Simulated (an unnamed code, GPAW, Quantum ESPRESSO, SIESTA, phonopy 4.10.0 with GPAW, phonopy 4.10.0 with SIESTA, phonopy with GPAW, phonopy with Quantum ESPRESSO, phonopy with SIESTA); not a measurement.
# Br (Pm-3m): zone-centre modes from displaced atoms, part 2 of 3

Is this structure of Br (Pm-3m) stable at the zone centre, and do the programs agree?

Quantum ESPRESSO 7.5; DFT LDA, scalar-relativistic, plane waves, JTH PAW pseudopotentials (first level; the others are named where they enter).

So far, highest optical zone-centre mode (no LO-TO term) (cm⁻¹): step 5 (force constants by phonopy, Quantum ESPRESSO LDA (own cell)) 144.

## Step 8: From forces to phonons, GPAW LDA (own cell)

Level of this step: DFT LDA, scalar-relativistic, plane waves, GPAW PAW setups (phonopy 4.10.0 with GPAW).

phonons.py reads:

```python
import numpy as np
import phonopy

ph = phonopy.load('phonopy_disp.yaml', produce_fc=False, is_nac=False)
f = np.load('forces.npy')
ph.forces = f - f.mean(axis=1, keepdims=True)
ph.produce_force_constants()
ph.symmetrize_force_constants()
ph.run_qpoints([[0, 0, 0]])
print('THz', np.round(ph.qpoints.frequencies[0], 3))
ph.set_irreps([0, 0, 0], degeneracy_tolerance=0.05)
ph.show_irreps()
```

The run is started by

```console
$ python phonons.py
```

Output:

```text
THz [-0.     0.     0.     2.16   2.16   2.16   4.306  4.306  4.306]

-------------------------------
  Irreducible representations
-------------------------------
q-point: [0. 0. 0.]
Point group: m-3m
Point group at q-point: m-3m

Original rotation matrices:

     1         2         3         4         5         6
 --------  --------  --------  --------  --------  --------
  1  0  0  -1  0  0   0 -1  0   0  1  0  -1  0  0   1  0  0
  0  1  0   0 -1  0   1  0  0  -1  0  0   0 -1  0   0  1  0
  0  0  1   0  0 -1   0  0  1   0  0 -1   0  0  1   0  0 -1

     7         8         9        10        11        12
 --------  --------  --------  --------  --------  --------
  0  1  0   0 -1  0   1  0  0  -1  0  0   0 -1  0   0  1  0
 -1  0  0   1  0  0   0 -1  0   0  1  0  -1  0  0   1  0  0
  0  0  1   0  0 -1   0  0 -1   0  0  1   0  0 -1   0  0  1

    13        14        15        16        17        18
 --------  --------  --------  --------  --------  --------
 -1  0  0   1  0  0   0  1  0   0 -1  0   0  0  1   0  0 -1
  0  1  0   0 -1  0   1  0  0  -1  0  0   1  0  0  -1  0  0
  0  0 -1   0  0  1   0  0 -1   0  0  1   0  1  0   0 -1  0

    19        20        21        22        23        24
 --------  --------  --------  --------  --------  --------
  0  0  1   0  0 -1   0  0  1   0  0 -1   0  0  1   0  0 -1
  0 -1  0   0  1  0  -1  0  0   1  0  0   0  1  0   0 -1  0
  1  0  0  -1  0  0   0 -1  0   0  1  0  -1  0  0   1  0  0

    25        26        27        28        29        30
 --------  --------  --------  --------  --------  --------
  0  0 -1   0  0  1   0  0 -1   0  0  1   0  0 -1   0  0  1
  1  0  0  -1  0  0   0 -1  0   0  1  0  -1  0  0   1  0  0
  0 -1  0   0  1  0  -1  0  0   1  0  0   0  1  0   0 -1  0

    31        32        33        34        35        36
 --------  --------  --------  --------  --------  --------
  0  0 -1   0  0  1   0  1  0   0 -1  0   1  0  0  -1  0  0
[...]
37        38        39        40        41        42
 --------  --------  --------  --------  --------  --------
[...]
43        44        45        46        47        48
 --------  --------  --------  --------  --------  --------
[...]
Transformation matrix:

 1.000  0.000  0.000
 0.000  1.000  0.000
 0.000  0.000  1.000

Rotation matrices after transformation matrix:

     E         i        C4        S4       C4^2       sgh
 --------  --------  --------  --------  --------  --------
[...]
C4        S4       C4^2       sgh       C2        sgd
 --------  --------  --------  --------  --------  --------
[...]
C4^2       sgh       C2        sgd       C3        S6
 --------  --------  --------  --------  --------  --------
[...]
C2        sgd       C3        S6        C4        S4
 --------  --------  --------  --------  --------  --------
[...]
C3        S6        C2        sgd       C3        S6
 --------  --------  --------  --------  --------  --------
[...]
C4        S4        C3        S6        C4        S4
 --------  --------  --------  --------  --------  --------
[...]
0  1  0   0 -1  0   0  0  1   0  0 -1   0  0  1   0  0 -1
  1  0  0  -1  0  0   1  0  0  -1  0  0   0 -1  0   0  1  0

    C3        S6        C2        sgd       C3        S6
 --------  --------  --------  --------  --------  --------
  0 -1  0   0  1  0  -1  0  0   1  0  0   0 -1  0   0  1  0
  0  0  1   0  0 -1   0  0  1   0  0 -1   0  0 -1   0  0  1
 -1  0  0   1  0  0   0  1  0   0 -1  0   1  0  0  -1  0  0

    C2        sgd       C3        S6        C4        S4
 --------  --------  --------  --------  --------  --------
 -1  0  0   1  0  0   0  1  0   0 -1  0   1  0  0  -1  0  0
  0  0 -1   0  0  1   0  0 -1   0  0  1   0  0 -1   0  0  1
  0 -1  0   0  1  0  -1  0  0   1  0  0   0  1  0   0 -1  0

Character table:

  1 (  -0.000): T1u
    ( 3,   0.0) ( 3, 180.0) ( 1,   0.0) ( 1, 180.0) ( 1, 180.0) ( 1,   0.0)
    ( 1,   0.0) ( 1, 180.0) ( 1, 180.0) ( 1,   0.0) ( 1, 180.0) ( 1,   0.0)
    ( 1, 180.0) ( 1,   0.0) ( 1, 180.0) ( 1,   0.0) ( 0,   0.0) ( 0,   0.0)
    ( 1, 180.0) ( 1,   0.0) ( 0,   0.0) ( 0,   0.0) ( 1,   0.0) ( 1, 180.0)
    ( 0,   0.0) ( 0,   0.0) ( 1, 180.0) ( 1,   0.0) ( 0,   0.0) ( 0,   0.0)
    ( 1,   0.0) ( 1, 180.0) ( 0,   0.0) ( 0,   0.0) ( 1,   0.0) ( 1, 180.0)
    ( 0,   0.0) ( 0,   0.0) ( 1, 180.0) ( 1,   0.0) ( 0,   0.0) ( 0,   0.0)
    ( 1, 180.0) ( 1,   0.0) ( 0,   0.0) ( 0,   0.0) ( 1,   0.0) ( 1, 180.0)

  4 (   2.160): T2u
    ( 3,   0.0) ( 3, 180.0) ( 1, 180.0) ( 1,   0.0) ( 1, 180.0) ( 1,   0.0)
    ( 1, 180.0) ( 1,   0.0) ( 1, 180.0) ( 1,   0.0) ( 1,   0.0) ( 1, 180.0)
    ( 1, 180.0) ( 1,   0.0) ( 1,   0.0) ( 1, 180.0) ( 0,   0.0) ( 0,   0.0)
    ( 1,   0.0) ( 1, 180.0) ( 0,   0.0) ( 0,   0.0) ( 1, 180.0) ( 1,   0.0)
    ( 0,   0.0) ( 0,   0.0) ( 1,   0.0) ( 1, 180.0) ( 0,   0.0) ( 0,   0.0)
    ( 1, 180.0) ( 1,   0.0) ( 0,   0.0) ( 0,   0.0) ( 1, 180.0) ( 1,   0.0)
    ( 0,   0.0) ( 0,   0.0) ( 1,   0.0) ( 1, 180.0) ( 0,   0.0) ( 0,   0.0)
    ( 1,   0.0) ( 1, 180.0) ( 0,   0.0) ( 0,   0.0) ( 1, 180.0) ( 1,   0.0)

  7 (   4.306): T1u
    ( 3,   0.0) ( 3, 180.0) ( 1,   0.0) ( 1, 180.0) ( 1, 180.0) ( 1,   0.0)
    ( 1,   0.0) ( 1, 180.0) ( 1, 180.0) ( 1,   0.0) ( 1, 180.0) ( 1,   0.0)
    ( 1, 180.0) ( 1,   0.0) ( 1, 180.0) ( 1,   0.0) ( 0,   0.0) ( 0,   0.0)
    ( 1, 180.0) ( 1,   0.0) ( 0,   0.0) ( 0,   0.0) ( 1,   0.0) ( 1, 180.0)
    ( 0,   0.0) ( 0,   0.0) ( 1, 180.0) ( 1,   0.0) ( 0,   0.0) ( 0,   0.0)
    ( 1,   0.0) ( 1, 180.0) ( 0,   0.0) ( 0,   0.0) ( 1,   0.0) ( 1, 180.0)
    ( 0,   0.0) ( 0,   0.0) ( 1, 180.0) ( 1,   0.0) ( 0,   0.0) ( 0,   0.0)
    ( 1, 180.0) ( 1,   0.0) ( 0,   0.0) ( 0,   0.0) ( 1,   0.0) ( 1, 180.0)
```

Numbers from this step:

```
highest optical zone-centre mode (no LO-TO term) : 143.7 cm⁻¹
lowest optical zone-centre mode                  : 72.04 cm⁻¹
```

No LO-TO term; unit eigenvectors of the mass-weighted matrix. Modes at Γ:

```
mode  frequency (cm⁻¹)  symmetry
   1               0.0       T1u
   2               0.0       T1u
   3               0.0       T1u
   4              72.0       T2u
   5              72.0       T2u
   6              72.0       T2u
   7             143.7       T1u
   8             143.7       T1u
   9             143.7       T1u
```

The highest optical mode goes from 143.6 cm⁻¹ in the first level to 143.7 cm⁻¹, in a cell 0.5 % larger.

## Step 9: Side by side: Quantum ESPRESSO LDA JTH PAW 40 (own cell) and GPAW LDA 600 (own cell)

Modes are matched by rank at each shared wavevector, so modes of unlike symmetry can be paired where their order differs.

Numbers from this step:

| Quantity | Value |
| --- | --- |
| root-mean-square difference | 0.17 cm⁻¹ |
| largest difference | 0.24 cm⁻¹ |

Mode numbers are those of the first run; the acoustic modes at Γ are left out. Frequencies side by side, by row:

```
q (reciprocal lattice)  mode  Quantum ESPRESSO LDA JTH PAW 40 (own cell) (cm⁻¹)  GPAW LDA 600 (own cell) (cm⁻¹)
                 0 0 0     4                                              72.28                           72.04
                 0 0 0     5                                              72.28                           72.04
                 0 0 0     6                                              72.28                           72.04
                 0 0 0     7                                              143.6                           143.7
                 0 0 0     8                                              143.6                           143.7
                 0 0 0     9                                              143.6                           143.7
```

The largest difference on the solved modes is 0.24 cm⁻¹, 0.17 % of the first level's highest frequency.

## Step 10: The level's own cell, SIESTA LDA DZP

A level has its own equilibrium cell, which is sought here; levels that aren't relaxed below take the first one's cell. Strictly confined atomic orbitals (DZP) keep the basis small; forces then carry an error of the basis and a ripple from the real-space grid.

This step: DFT LDA, numerical atomic orbitals (DZP), PseudoDojo norm-conserving pseudopotentials converted to PSML (SIESTA 5.4.2).

relax.py reads:

```python
import os
import numpy as np
from ase.io import read, write
from ase.units import Rydberg
from ase.calculators.siesta import Siesta
from ase.calculators.siesta.parameters import Species
from ase.constraints import FixSymmetry
from ase.optimize import BFGS
from ase.filters import FrechetCellFilter

def calculator(label):
    return Siesta(label='siesta', directory=label, command='mpirun -n 2 siesta < PREFIX.fdf > PREFIX.out', xc='PW92', basis_set='DZP',
                  energy_shift=0.01 * Rydberg, mesh_cutoff=800 * Rydberg, spin='non-polarized', pseudo_path=os.path.abspath('pseudo'), symlink_pseudos=True,
                  species=[Species(symbol=e, basis_set='DZP', pseudopotential=e + '.psml') for e in ['Br']],
                  fdf_arguments={'kgrid.MonkhorstPack': ['10 0 0 0.0', '0 10 0 0.0', '0 0 10 0.0'], 'SCF.DM.Tolerance': 1e-6, 'MaxSCFIterations': 200, 'SCF.MustConverge': True,
                                 'ElectronicTemperature': '0.1 eV', 'SCF.Mixer.Weight': 0.2, 'SCF.Mixer.History': 8, 'Diag.ParallelOverK': True,
                                 'Grid.CellSampling': ['0.5 0.5 0.0', '0.5 0.0 0.5', '0.0 0.5 0.5']})

atoms = read('POSCAR')
atoms.set_constraint(FixSymmetry(atoms, symprec=1e-3))
atoms.calc = calculator('relax')
opt = BFGS(FrechetCellFilter(atoms), trajectory='relax.traj')
if not opt.run(fmax=0.002, steps=80):
    raise RuntimeError('relaxation not converged')
print('cell', atoms.cell.cellpar().round(4), 'volume per atom', round(atoms.get_volume() / len(atoms), 4))
```

POSCAR reads:

```
Br
 1.0000000000000000
     4.3698686000000011    0.0000000000000000    0.0000000000000000
     0.0000000000000000    4.3698686000000011    0.0000000000000000
     0.0000000000000000    0.0000000000000000    4.3698686000000011
 Br 
   3
Direct
  0.5000000000000000  0.0000000000000000  0.0000000000000000
  0.0000000000000000  0.5000000000000000  0.0000000000000000
  0.0000000000000000  0.0000000000000000  0.5000000000000000
```

The run is started by

```console
$ python relax.py
```

Output:

```text
[clock times left out]
Step          Energy          fmax
BFGS:    0    -1285.587581        0.579959
BFGS:    1    -1285.601190        0.512393
BFGS:    2    -1285.646260        0.053458
BFGS:    3    -1285.646677        0.004553
BFGS:    4    -1285.646684        0.000091
cell [ 4.2753  4.2753  4.2753 90.     90.     90.    ] volume per atom 26.048
```

Relaxation path:

```
step  energy less that of the first step (eV)  volume (Å³)
   1                                   0.0000        83.45
   2                                  -0.0136        82.76
   3                                  -0.0587        77.72
   4                                  -0.0591        78.18
   5                                  -0.0591        78.14
```

```
conventional cell, symmetrised  before  after  change
                         a (Å)   4.370  4.275  -2.2 %
                         b (Å)   4.370  4.275  -2.2 %
                         c (Å)   4.370  4.275  -2.2 %
              volume (Å³/atom)   27.82  26.05  -6.4 %
```

The relaxed structure:

```cif
data_structure
_symmetry_space_group_name_H-M 'P 1'
_symmetry_Int_Tables_number 1
_cell_length_a 4.2753
_cell_length_b 4.2753
_cell_length_c 4.2753
_cell_angle_alpha 90.000
_cell_angle_beta 90.000
_cell_angle_gamma 90.000
_cell_volume 78.14
loop_
_atom_site_label
_atom_site_type_symbol
_atom_site_fract_x
_atom_site_fract_y
_atom_site_fract_z
_atom_site_occupancy
Br1 Br 0.50000 0.00000 0.00000 1
Br2 Br 0.00000 0.50000 0.00000 1
Br3 Br 0.00000 0.00000 0.50000 1
```

Numbers from this step:

```yaml
volume_per_atom: 26.05 Å³
```

Its volume is 6.4 % below that of the first level, more than one functional should allow: the basis or the potentials of one of the two are at fault.

## Step 11: Forces on displaced atoms, SIESTA LDA DZP (own cell)

forces.py reads:

```python
import os
import numpy as np
from ase.io import read, write
from ase.units import Rydberg
from ase.calculators.siesta import Siesta
from ase.calculators.siesta.parameters import Species
from glob import glob

def calculator(label):
    return Siesta(label='siesta', directory=label, command='mpirun -n 2 siesta < PREFIX.fdf > PREFIX.out', xc='PW92', basis_set='DZP',
                  energy_shift=0.01 * Rydberg, mesh_cutoff=800 * Rydberg, spin='non-polarized', pseudo_path=os.path.abspath('pseudo'), symlink_pseudos=True,
                  species=[Species(symbol=e, basis_set='DZP', pseudopotential=e + '.psml') for e in ['Br']],
                  fdf_arguments={'kgrid.MonkhorstPack': ['10 0 0 0.0', '0 10 0 0.0', '0 0 10 0.0'], 'SCF.DM.Tolerance': 1e-6, 'MaxSCFIterations': 200, 'SCF.MustConverge': True,
                                 'ElectronicTemperature': '0.1 eV', 'SCF.Mixer.Weight': 0.2, 'SCF.Mixer.History': 8, 'Diag.ParallelOverK': True,
                                 'Grid.CellSampling': ['0.5 0.5 0.0', '0.5 0.0 0.5', '0.0 0.5 0.5']})

forces = []
for name in sorted(glob('POSCAR-*')):
    atoms = read(name, format='vasp')
    atoms.calc = calculator(name.replace('POSCAR', 'disp'))
    forces.append(atoms.get_forces())
    print(name, 'energy', round(atoms.get_potential_energy(), 6), 'eV  largest force', round(float(abs(forces[-1]).max()), 5), 'eV/A', flush=True)
np.save('forces.npy', np.array(forces))
```

POSCAR reads:

```
Br
 1.0000000000000000
     4.2752854999999981    0.0000000000000000    0.0000000000000000
     0.0000000000000000    4.2752854999999981    0.0000000000000000
     0.0000000000000000    0.0000000000000000    4.2752854999999981
 Br 
   3
Direct
  0.5000000000000000  0.0000000000000000  0.0000000000000000
  0.0000000000000000  0.5000000000000000  0.0000000000000000
  0.0000000000000000  0.0000000000000000  0.5000000000000000
```

displace.py reads:

```python
import phonopy
from phonopy.interface.calculator import read_crystal_structure, write_supercells_with_displacements

cell, info = read_crystal_structure('POSCAR', interface_mode='vasp')
ph = phonopy.Phonopy(cell, supercell_matrix=[1, 1, 1], primitive_matrix='P')
ph.generate_displacements(distance=0.02)
write_supercells_with_displacements('vasp', ph.supercell, ph.supercells_with_displacements)
ph.save('phonopy_disp.yaml')
print(len(ph.supercells_with_displacements), 'displaced supercells of', len(ph.supercell), 'atoms')
```

The run is started by

```console
$ python displace.py
$ python forces.py
```

Output:

```text
POSCAR-001 energy -1285.507114 eV  largest force 0.0886 eV/A
```

Numbers from this step:

| Quantity | Value |
| --- | --- |
| net force left over, by displaced cell | 4.00e-5 eV/Å |

The largest force component is 0.089 eV/Å.

## Step 12: From forces to phonons, SIESTA LDA DZP (own cell)

phonons.py is that of step 8.

The run is started by

```console
$ python phonons.py
```

Output:

```text
THz [-0.    -0.     0.     2.864  2.864  2.864  5.361  5.361  5.361]

-------------------------------
  Irreducible representations
-------------------------------
q-point: [0. 0. 0.]
Point group: m-3m
Point group at q-point: m-3m

Original rotation matrices:

     1         2         3         4         5         6
 --------  --------  --------  --------  --------  --------
  1  0  0  -1  0  0   0 -1  0   0  1  0  -1  0  0   1  0  0
  0  1  0   0 -1  0   1  0  0  -1  0  0   0 -1  0   0  1  0
  0  0  1   0  0 -1   0  0  1   0  0 -1   0  0  1   0  0 -1

     7         8         9        10        11        12
 --------  --------  --------  --------  --------  --------
[...]
13        14        15        16        17        18
 --------  --------  --------  --------  --------  --------
[...]
37        38        39        40        41        42
[...]
43        44        45        46        47        48
[...]
Transformation matrix:

 1.000  0.000  0.000
 0.000  1.000  0.000
 0.000  0.000  1.000

[...]
C4        S4       C4^2       sgh       C2        sgd
[...]
C4^2       sgh       C2        sgd       C3        S6
[...]
C2        sgd       C3        S6        C4        S4
[...]
C3        S6        C2        sgd       C3        S6
[...]
C4        S4        C3        S6        C4        S4
[...]
C3        S6        C2        sgd       C3        S6
 --------  --------  --------  --------  --------  --------
[...]
C2        sgd       C3        S6        C4        S4
 --------  --------  --------  --------  --------  --------
[...]
0  0 -1   0  0  1   0  0 -1   0  0  1   0  0 -1   0  0  1
  0 -1  0   0  1  0  -1  0  0   1  0  0   0  1  0   0 -1  0

Character table:

  1 (  -0.000): T1u
    ( 3,   0.0) ( 3, 180.0) ( 1,   0.0) ( 1, 180.0) ( 1, 180.0) ( 1,   0.0)
    ( 1,   0.0) ( 1, 180.0) ( 1, 180.0) ( 1,   0.0) ( 1, 180.0) ( 1,   0.0)
    ( 1, 180.0) ( 1,   0.0) ( 1, 180.0) ( 1,   0.0) ( 0,   0.0) ( 0,   0.0)
[...]
4 (   2.864): T2u
[...]
7 (   5.361): T1u
[...]
( 0,   0.0) ( 0,   0.0) ( 1, 180.0) ( 1,   0.0) ( 0,   0.0) ( 0,   0.0)
    ( 1, 180.0) ( 1,   0.0) ( 0,   0.0) ( 0,   0.0) ( 1,   0.0) ( 1, 180.0)
```

Numbers from this step:

```yaml
highest_optical_zone_centre_mode_no_lo_to_term: 178.8 cm⁻¹
lowest_optical_zone_centre_mode: 95.52 cm⁻¹
```

No LO-TO term; unit eigenvectors of the mass-weighted matrix. Modes at Γ:

```
mode  frequency (cm⁻¹)  symmetry
   1               0.0       T1u
   2               0.0       T1u
   3               0.0       T1u
   4              95.5       T2u
   5              95.5       T2u
   6              95.5       T2u
   7             178.8       T1u
   8             178.8       T1u
   9             178.8       T1u
```

The highest optical mode goes from 144 cm⁻¹ in the first level to 179 cm⁻¹, in a cell 6.4 % smaller, which alone would push it that way.

## Step 13: Side by side: Quantum ESPRESSO LDA JTH PAW 40 (own cell) and SIESTA LDA DZP (own cell)

Numbers from this step:

- root-mean-square difference: 29.85 cm⁻¹
- largest difference: 35.24 cm⁻¹

Optical modes, paired by symmetry label. Frequencies side by side, by row:

```
q (reciprocal lattice)  mode  Quantum ESPRESSO LDA JTH PAW 40 (own cell) (cm⁻¹)  SIESTA LDA DZP (own cell) (cm⁻¹)
                 0 0 0     4                                              72.28                             95.52
                 0 0 0     5                                              72.28                             95.52
                 0 0 0     6                                              72.28                             95.52
                 0 0 0     7                                              143.6                             178.8
                 0 0 0     8                                              143.6                             178.8
                 0 0 0     9                                              143.6                             178.8
```

The largest difference on the solved modes is 35.2 cm⁻¹, 25 % of the first level's highest frequency, on a mode that goes from 144 to 179 cm⁻¹. With one functional a miss of this size is no scatter between programs: it points to the atomic-orbital basis or the pseudopotentials of the second run.

## Step 14: Forces on displaced atoms, GPAW LDA dzp

Atomic orbitals (dzp) on a grid make a smaller and less complete basis than plane waves.

This step: DFT LDA, scalar-relativistic, numerical atomic orbitals (dzp), GPAW PAW setups (GPAW 26.7.0).

forces.py reads:

```python
import os
import numpy as np
from ase.io import read, write
from gpaw import GPAW, FermiDirac
from glob import glob
from ase.parallel import parprint, world

def calculator(label):
    return GPAW(mode='lcao', basis='dzp', h=0.14, xc='LDA', kpts={'size': (10, 10, 10), 'gamma': True},
                occupations=FermiDirac(0.1), convergence={'density': 1e-7}, maxiter=200, txt=label + '.txt')

forces = []
for name in sorted(glob('POSCAR-*')):
    atoms = read(name, format='vasp')
    atoms.calc = calculator(name.replace('POSCAR', 'disp'))
    forces.append(atoms.get_forces())
    parprint(name, 'energy', round(atoms.get_potential_energy(), 6), 'eV  largest force', round(float(abs(forces[-1]).max()), 5), 'eV/A', flush=True)
if world.rank == 0:
    np.save('forces.npy', np.array(forces))
```

POSCAR reads:

```
Br
 1.0000000000000000
     4.3698686000000011    0.0000000000000000    0.0000000000000000
     0.0000000000000000    4.3698686000000011    0.0000000000000000
     0.0000000000000000    0.0000000000000000    4.3698686000000011
 Br 
   3
Direct
  0.5000000000000000  0.0000000000000000  0.0000000000000000
  0.0000000000000000  0.5000000000000000  0.0000000000000000
  0.0000000000000000  0.0000000000000000  0.5000000000000000
```

displace.py is that of step 11.

The run is started by

```console
$ python displace.py
$ mpirun -n 2 gpaw python forces.py
```

Output:

```text
POSCAR-001 energy -4.24027 eV  largest force 0.06279 eV/A
```

Numbers from this step:

```yaml
net_force_left_over_by_displaced_cell: 0.00557 eV/Å
```

The largest force component is 0.063 eV/Å.

(Part 2 of 3 ends here.)

[Host names and launcher messages were left out of these logs when they were recorded.]

[Logs are printed without paths, hosts, clocks, repeated set-up lines and the standing remarks that a program may print on its own settings, such as how far it seeks lower states.]

[Hosts, paths, dates, database ids (printed as entryN), source tags and the programs' standing remarks are cut or masked in the printed files.]
